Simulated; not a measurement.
## ThCo (Cmcm) as a conductor: channels at the Fermi level

Wanted: the ballistic conductance of ThCo (Cmcm) along low-index directions, as a figure of merit for narrow wires.

Program: an electronic-structure code. Level of theory: plane-wave DFT, PBEsol, PAW files, collinear spin; ballistic transport by layer matching (Landauer), zero bias. Results are calculated unless marked as measured.

### Step 1. Set-up

It takes space group Cmcm (No. 63, orthorhombic). The conventional cell has a = 3.684 Å, b = 11.188 Å, c = 3.957 Å, α = 90.00°, β = 90.00°, γ = 90.00°. Th has 4 Co at 2.74 Å nearest. Co has 4 Th at 2.74 Å and 2 Co at 2.85 Å nearest. Farther neighbours are not listed.

### Step 2. Ground state

A single point of the primitive cell comes first: the pressure, the moment and the density of states show where the cell and the Fermi level stand.

Input file input.yaml:

```yaml
crystal:
  lattice:
    - [1.8420346846, -5.5942019128, 0.0]
    - [1.8420346846, 5.5942019128, 0.0]
    - [0.0, 0.0, 3.95744871]
  atoms:
    - { symbol: Th, position: [0.1321719, 0.8678281, 0.75] }
    - { symbol: Th, position: [0.8678281, 0.1321719, 0.25] }
    - { symbol: Co, position: [0.4084079, 0.5915921, 0.75], spin: 2.0 }
    - { symbol: Co, position: [0.5915921, 0.4084079, 0.25], spin: 2.0 }
magnetization:
  spin_polarized: true
hamiltonian:
  xc: pbesol
scf:
  occupations: { method: fermi_dirac, width: 0.05 }
kpoints:
  mp_grid: { grid: [12, 12, 10] }
output:
  dos: { projected: false, e_range: [-8, 6], de: 0.05 }
  forces: true
  stress: true
  write_potential: true
  write_density: true
  volumetric_format: npy
  elf: true
```

Command:

```
$ dft run input.yaml --threads 8 --pin off --max-ram 15360MiB --backend cpu --events-out ev --progress --plain --runs-dir out
```

Numbers of over 12 decimals in the logs are rounded to 6 here.

The log of the run:

```text
Engine: dft, aarch64-unknown-linux-gnu
Pseudopotentials: kind: paw
Pseudopotential: Th, paw, valence charge 12, recommended cutoff 420 eV (normal), Th.paw
Pseudopotential: Co, paw, valence charge 17, recommended cutoff 420 eV (normal), Co.paw
Functional definition: PBEsol
  exchange = pbesol_x
  correlation = pbesol_c
Crystal: 4 atoms, lattice volume = 81.561 Å³
Basis set: ecut = 420 eV, 1581 PW (Γ), exchange–correlation on 80×80×54 points (8 copies of the dense FFT grid, shifted against one another)
Bands: 38, of which v1, the nominal top of the filled ones, is band 29 counted from 1 (28 counted from 0)
Symmetry: 8 space group operations
Space group: Cmcm (ITA 63), of the structure as read, at distance tolerance 4.3e-5 Å
Magnetic group: BNS 63.457 (UNI 555), of the structure as read, at distance tolerance 4.3e-5 Å
k-points: 258 of 1440
Non-local potential: Th, projectors of the file, l = 0: 3, l = 1: 2, l = 2: 2, l = 3: 3
Non-local potential: Co, projectors of the file, l = 0: 3, l = 1: 2, l = 2: 3, l = 3: 1
PAW form: soft (Blöchl's): semilocal exchange-correlation on the pseudo side does not see the compensation charge
PAW frozen core: Th, regenerated for the run's functional, and the local potential with it (the file was generated under x = pbe(κ = 0.804, μ = 0.219515), c = pbe(β = 0.066725))
PAW frozen core: Co, regenerated for the run's functional, and the local potential with it (the file was generated under x = pbe(κ = 0.804, μ = 0.219515), c = pbe(β = 0.066725))
PAW one-centre angular grid: Th, 590 points (default); XC on 64 Gauss nodes
PAW one-centre angular grid: Co, 590 points (default); XC on 64 Gauss nodes
Initial density: superposition of atomic densities (chi_scale 0.1, normalization cell)
Starting moments: Σ|m| = 4 μB on 2 of 4 sites
Initial wavefunctions: pseudopotential atomic-orbital guess
Functional: x = pbesol(κ = 0.804, μ = 0.123457), c = pbesol(β = 0.046)
SCF iter   1: F=—  HF=-36297.176598 eV  |F-HF|=—  |Δ(HF+E_count)|=         —  Δρ=1.10e-1 (↑1.10e-1 ↓9.31e-2)  dr2=2.06e0  dr2_m=7.44e0  M=0.807 μB ∫|m|=1.381 μB  β_m=0.30  ethr=3.10e-3  ⟨swp⟩=6.4  Hψ=78608  notcnv=0  defer=3
Mixer restart at iter 1: flushing history
preconditioner: auto → Kerker (q_TF=auto, 2.578 Å⁻¹)  [metal: Δε(μ)=0.002 eV  Ē_g=8.525 eV  σ=0.050 eV  W_gap=0.01  n_scr=26 (ndim 8)  ℏωp=25.3 eV  f_vac=0.000  D(μ)=3.98/eV (n_scr^D=38)]
spin=Collinear: Kerker preconditioning applied to the charge; magnetization (m = ρ↑ − ρ↓) channel mixes plain (no charge-response kernel on spin).
SCF iter   2: F=—  HF=-36297.298040 eV  |F-HF|=—  |Δ(HF+E_count)|=   1.21e-1  Δρ=9.39e-2 (↑7.19e-2 ↓9.39e-2)  dr2=2.53e0  dr2_m=4.95e0  M=0.538 μB ∫|m|=1.055 μB  β_m=0.65  ethr=3.10e-3  ⟨swp⟩=2.4  Hψ=27479  notcnv=0  defer=891
SCF iter   3: F=—  HF=-36300.452236 eV  |F-HF|=—  |Δ(HF+E_count)|=    3.15e0  Δρ=6.24e-2 (↑6.24e-2 ↓1.81e-2)  dr2=2.01e0  dr2_m=4.88e-1  M=0.086 μB ∫|m|=0.498 μB  β_m=0.64  ethr=3.10e-3  ⟨swp⟩=5.1  Hψ=48727  notcnv=0  defer=917
SCF iter   4: F=—  HF=-36299.460453 eV  |F-HF|=—  |Δ(HF+E_count)|=   9.92e-1  Δρ=9.53e-3 (↑9.53e-3 ↓5.35e-3)  dr2=2.32e-1  dr2_m=1.44e-2  M=-0.052 μB ∫|m|=0.099 μB  β_m=0.68  ethr=3.10e-3  ⟨swp⟩=3.2  Hψ=40063  notcnv=0  defer=1006
SCF iter   5: F=—  HF=-36299.505266 eV  |F-HF|=—  |Δ(HF+E_count)|=   4.48e-2  Δρ=1.18e-2 (↑1.18e-2 ↓7.20e-3)  dr2=1.73e-1  dr2_m=4.29e-3  M=-0.006 μB ∫|m|=0.102 μB  β_m=0.84  ethr=4.00e-4  ⟨swp⟩=2.5  Hψ=29433  notcnv=0  defer=1006
SCF iter   6: F=—  HF=-36299.567811 eV  |F-HF|=—  |Δ(HF+E_count)|=   6.25e-2  Δρ=9.34e-3 (↑9.34e-3 ↓8.87e-3)  dr2=1.83e-1  dr2_m=3.24e-4  M=-0.009 μB ∫|m|=0.033 μB  β_m=0.92  ethr=2.98e-4  ⟨swp⟩=2.1  Hψ=23815  notcnv=0  defer=982
SCF iter   7: F=—  HF=-36299.585861 eV  |F-HF|=—  |Δ(HF+E_count)|=   1.81e-2  Δρ=2.29e-3 (↑1.55e-3 ↓2.29e-3)  dr2=7.44e-3  dr2_m=1.68e-4  M=-0.005 μB ∫|m|=0.005 μB  β_m=0.96  ethr=2.98e-4  ⟨swp⟩=2.6  Hψ=29526  notcnv=0  defer=978
SCF iter   8: F=—  HF=-36299.586458 eV  |F-HF|=—  |Δ(HF+E_count)|=   5.97e-4  Δρ=1.43e-4 (↑1.16e-4 ↓1.43e-4)  dr2=3.63e-5  dr2_m=3.96e-6  M=-0.001 μB ∫|m|=0.001 μB  β_m=0.98  ethr=1.28e-5  ⟨swp⟩=2.3  Hψ=29456  notcnv=0  defer=911
SCF iter   9: F=—  HF=-36299.586452 eV  |F-HF|=—  |Δ(HF+E_count)|=   5.61e-6  Δρ=4.15e-5 (↑3.12e-5 ↓4.15e-5)  dr2=2.97e-6  dr2_m=2.75e-7  M=-0.000 μB ∫|m|=0.000 μB  β_m=0.99  ethr=6.25e-8  ⟨swp⟩=2.0  Hψ=34815  notcnv=0  defer=910
SCF iter  10: F=—  HF=-36299.586456 eV  |F-HF|=—  |Δ(HF+E_count)|=   3.60e-6  Δρ=7.86e-6 (↑7.86e-6 ↓7.67e-6)  dr2=2.34e-7  dr2_m=9.69e-10  M=-0.000 μB ∫|m|=0.000 μB  β_m=1.00  ethr=5.12e-9  ⟨swp⟩=2.0  Hψ=26173  notcnv=0  defer=909
SCF iter  11: F=—  HF=-36299.586456 eV  |F-HF|=—  |Δ(HF+E_count)|=   4.73e-8  Δρ=6.73e-6 (↑6.73e-6 ↓6.43e-6)  dr2=1.28e-7  dr2_m=2.21e-11  M=0.000 μB ∫|m|=0.000 μB  β_m=1.00  ethr=4.04e-10  ⟨swp⟩=2.0  Hψ=26790  notcnv=0  defer=909
SCF iter  12: F=—  HF=-36299.586456 eV  |F-HF|=—  |Δ(HF+E_count)|=   1.21e-8  Δρ=1.20e-6 (↑1.20e-6 ↓9.89e-7)  dr2=4.70e-9  dr2_m=1.42e-11  M=0.000 μB ∫|m|=0.000 μB  β_m=1.00  ethr=2.21e-10  ⟨swp⟩=2.0  Hψ=24472  notcnv=0  defer=909
SCF iter  13: F=-36299.586456 eV  HF=-36299.586456 eV  |F-HF|=9.46e-11  |Δ(HF+E_count)|=   4.20e-9  Δρ=3.18e-7 (↑2.08e-7 ↓3.18e-7)  dr2=9.88e-11  dr2_m=3.75e-12  M=0.000 μB ∫|m|=0.000 μB  ethr=8.11e-12  ⟨swp⟩=14.8  Hψ=131717  notcnv=0
SCF 1 converged in 13 iterations: F = -36299.586456 eV  dr2 = 9.88e-11
  greatest PAW one-centre occupation: 1.001 electrons in one spin orbital (limit 2), on the Co atom at site 3 (counted from 0), in its partial waves of l = 1
WARN: the starting moments were not kept: the SCF closed with an absolute magnetisation of 4.7e-6 μB, where they sum to 4 μB in size (2 sites). That is at most 0.1 of that sum. Measured as dr2_m measures the in/out step, that magnetisation stands 8.4e-12 eV from none, at or under the dr2_threshold of 1.0e-7 eV: it is no larger than a step whose dr2_m would equal this threshold. The system may hold no moment; this SCF [...]
SCF converged after 13 iterations
Magnetization: 0.0000 μB (29.0000 up, 29.0000 down)
Absolute magnetization: 0.0000 μB (∫|ρ↑−ρ↓|, with the PAW one-centre terms)
Spin contamination: 0.0000 ħ² per cell (⟨S²⟩ above its minimum at these occupations)
Per-site moments (μB) at R_I (Å): [(3.433671215910918e-7, 1.130775), (3.433671214586462e-7, 1.130775), (-1.0543680637079085e-6, 1.130775), (-1.0543680636878864e-6, 1.130775)]
Free energy (F): -36299.586456 eV
Harris-Foulkes:  -36299.586456 eV  (|F-HF|=9.46e-11)
Internal energy: -36299.564465 eV  (E = F + TS)
E sigma→0 (E₀):  -36299.575460 eV
Entropy (-TS):   -0.021990 eV (-5.498 meV/atom)
Fermi energy:    17.109641 eV
--- Per-component energies (eV) ---
  E_band       = -484.369628
  E_kinetic    = 1376.387004
  E_local      = -8312.515242  (includes V_loc(G=0)·N_el)
  E_nonlocal   = 1238.723906
  E_hartree    = 3534.661548
  E_xc         = -1089.945937
  E_vxc        = -768.283636  (∫ρ·V_xc dr)
  E_paw        = -26723.004453  (= ΣΔE_a)
  E_vpaw       = -1088.005606  (= ΣTr[D̂ρ^β])
  E_aug_tail   = 0.000134  (compensation charges beyond the density's cutoff)
  E_ewald      = -6324.522921
  E_core_change = 0.651496  (= ΣΔE_core)
  E_smearing   = -0.021990  (= −TS)
  E_closure    = 0.000000  (closes the sum)
  Σ components = -36299.586456   (vs F -36299.586456, Δ=0.00e0)
--- Forces (eV/Å), atoms counted from 1 ---
  atom   1  Th     0.00000000    -0.06596621     0.00000000
  atom   2  Th     0.00000000     0.06596621     0.00000000
  atom   3  Co     0.00000000    -0.01348677     0.00000000
  atom   4  Co     0.00000000     0.01348677     0.00000000
  max |Σ_I F_I| component: 1.73e-18 eV/Å
--- Stress (GPa, compression-positive) ---
       -2.803718       0.000000       0.000000
        0.000000      -3.480729       0.000000
        0.000000       0.000000      -3.671033
  P = ⅓ Tr σ = -3.3185 GPa (-33.185 kbar)
--- Band table (eV; the first three rows and the last of 516) ---
  k-point 0 ↑: bands = [... 25 lower, 15.8822, 16.1595, 16.2673, 17.9287, 18.4139, 18.8580, 18.9439, 19.1062, ... 5 higher]
  k-point 1 ↑: bands = [... 25 lower, 15.8633, 16.1358, 16.1993, 17.8631, 18.4145, 18.7297, 18.8271, 19.0306, ... 5 higher]
  k-point 2 ↑: bands = [... 25 lower, 15.7684, 16.0440, 16.0666, 17.7226, 18.2095, 18.3993, 18.5127, 18.7237, ... 5 higher]
  k-point 257 ↓: bands = [... 25 lower, 15.6208, 16.0113, 16.0113, 17.2625, 17.2625, 18.3909, 18.3909, 18.4676, ... 5 higher]
```

It took 47 s on 8 threads of Arm Neoverse N1, shared host; peak memory 1.4 GiB.

Numbers from this step:

```
free energy             : -36299.5865 eV
energy at zero smearing : -36299.5755 eV
Fermi energy            : 17.11 eV
pressure                : -3.318 GPa
```

The density of states has structure finer than the step of the table below, so its rows give means over 0.25 eV, whole bins alone (the curve runs from -8 to 0.95 eV). Peaks (eV: height): total -3.050: 5.85, -1.550: 13.8, -1.000: 16.4; up = down -3.050: 2.92, -1.550: 6.92, -1.000: 8.22.

Cut short of the highest computed levels, where the bands run out. The density of states by energy, zero at the Fermi level; means over each step; values in states/eV a cell:

```
energy (eV)    total  up = down
      -6.25        0          0
      -6.00  0.00388    0.00194
      -5.75   0.0659     0.0329
      -5.50    0.119     0.0595
      -5.25    0.173     0.0864
      -5.00    0.228      0.114
      -4.75    0.297      0.148
      -4.50    0.406      0.203
      -4.25    0.531      0.266
      -4.00     1.45      0.726
      -3.75     2.82       1.41
      -3.50     3.29       1.65
      -3.25     3.51       1.76
      -3.00     4.77       2.38
      -2.75     4.23       2.11
      -2.50     6.22       3.11
      -2.25     7.37       3.68
      -2.00     10.3       5.13
      -1.75     11.6       5.82
      -1.50     11.1       5.56
      -1.25     11.7       5.83
      -1.00     12.2       6.11
      -0.75     4.36       2.18
      -0.50     2.42       1.21
      -0.25     3.25       1.63
       0.00     2.76       1.38
       0.25     2.88       1.44
       0.50     3.00       1.50
       0.75     4.53       2.27
```

Electrostatic potential energy in the bc plane of the conventional cell at fractional x = 0.000, with atoms of Th and Co within 0.2 Å of it. With pseudopotentials it is smooth inside the atoms' cores, unlike the true potential.

Ten even steps from '_' (-68 eV) to '@' (19 eV), each cell a mean:
```
@@@@@@%%%%@@@@@@@@@@@@@@@@@@@@@@@@##**##%%@@@@@@%%++--::==##@@
@@@@@@@@@@@@@@@@@@@@@@@@@@@@@@@@##==::--**@@@@@@**::____..++%%
@@@@@@@@@@@@@@@@@@@@@@@@@@@@@@@@**--..::**@@@@%%**..______==%%
@@@@@@@@@@@@@@@@@@@@@@@@@@@@@@@@%%++--==##@@@@@@##--____::**%%
@@@@%%%%##%%@@@@@@@@@@@@@@@@@@@@@@%%%%%%@@@@@@@@%%##++++**%%@@
@@%%**--::==##%%@@@@@@##****%%@@@@@@@@@@@@@@@@@@@@@@%%%%@@@@@@
@@##--______==%%@@@@%%++::--++@@@@@@@@@@@@@@@@@@@@@@@@@@@@@@@@
@@**::______--%%@@@@%%==::::==%%@@@@@@@@@@@@@@@@@@@@@@@@@@@@@@
@@##==..__::++%%@@@@%%**====**@@@@@@@@@@@@@@@@@@@@@@@@@@@@@@@@
@@%%##++++**%%@@@@@@@@%%%%%%@@@@@@@@@@@@@@@@@@@@@@%%####%%@@@@
```
Columns run along b (11.2 Å; values clipped at the 3rd and 97th percentile), rows up along c (4.0 Å), edges of the conventional cell, whose origin can differ from the input's. Atoms in or near the plane, at fractional coordinates: Th at (0.87, 0.75), Th at (0.13, 0.25), Co at (0.59, 0.75), Co at (0.41, 0.25).

Valence density in the bc plane of the conventional cell at fractional x = 0.000, with atoms of Th and Co within 0.2 Å of it. It is the smooth field of the valence electrons, not physical close to the nuclei.

Ten steps, logarithmic in the rise over the least value, from '_' (0 e/Å³) to '@' (41 e/Å³), each cell a mean:
```
______....______________________..::==--..______..::----::..__
________________________________::**%%##--..__..::--::::--::..
________________________________--##@@%%==..__..::--::::--::..
________________________________::++**++::______::----::--::..
____........____________..________..::::..______..::::::::..__
__..::----::::______..::----..______________________....______
__::--::::--::..____::++%%%%==..______________________________
__::--::..::--..____::**@@@@++..______________________________
__..----::--::..____..==****--..______________________________
____..::::::..________..::::..______....__________........____
```
Columns run along b (11.2 Å), rows up along c (4.0 Å), edges of the conventional cell, whose origin can differ from the input's. Atoms in or near the plane, at fractional coordinates: Th at (0.87, 0.75), Th at (0.13, 0.25), Co at (0.59, 0.75), Co at (0.41, 0.25).

ELF in the bc plane of the conventional cell at fractional x = 0.000, with atoms of Th and Co within 0.2 Å of it. It is the smooth field of the valence electrons, not physical close to the nuclei.

Ten even steps from '_' (0.05) to '@' (0.94), each cell a mean:
```
__..::::--::..__::--==--::::--::....::::::----::==########++..
..::::::............::::::::--::..++%%**::::----**##::::**##--
..::::::::................::::..::##@@%%--::----##**____==##==
......::..........::::::::::--::..--++==::::----**##++==##**--
__..::==++==::..::====--::::::--::......::==--..--**####**--..
..--**######**::::==::..::::..::--::::----==::..__..::--::....
::**##--..++##++::--..==####--..::::::::::::............::::..
::**##..__--##++--::::++@@@@==..::::................::::::::::
..++##++==**##==::--::::++++::..----::::::::::..__............
__::++######==..::==--::......::::::::::--==--....--++++--..__
```
Columns run along b (11.2 Å), rows up along c (4.0 Å), edges of the conventional cell, whose origin can differ from the input's. Atoms in or near the plane, at fractional coordinates: Th at (0.87, 0.75), Th at (0.13, 0.25), Co at (0.59, 0.75), Co at (0.41, 0.25).

The pressure of -3.3 GPa shows that this functional would shrink the cell, by an amount that the stiffness sets; the lattice is kept as given.

(Part 1 of 3 ends here.)

[Logs are printed without paths, hosts, clocks, repeated set-up lines and the standing remarks that a program may print on its own settings, such as how far it seeks lower states.]

[Hosts, paths, dates, database ids (printed as entryN), source tags and the programs' standing remarks are cut or masked in the printed files.]
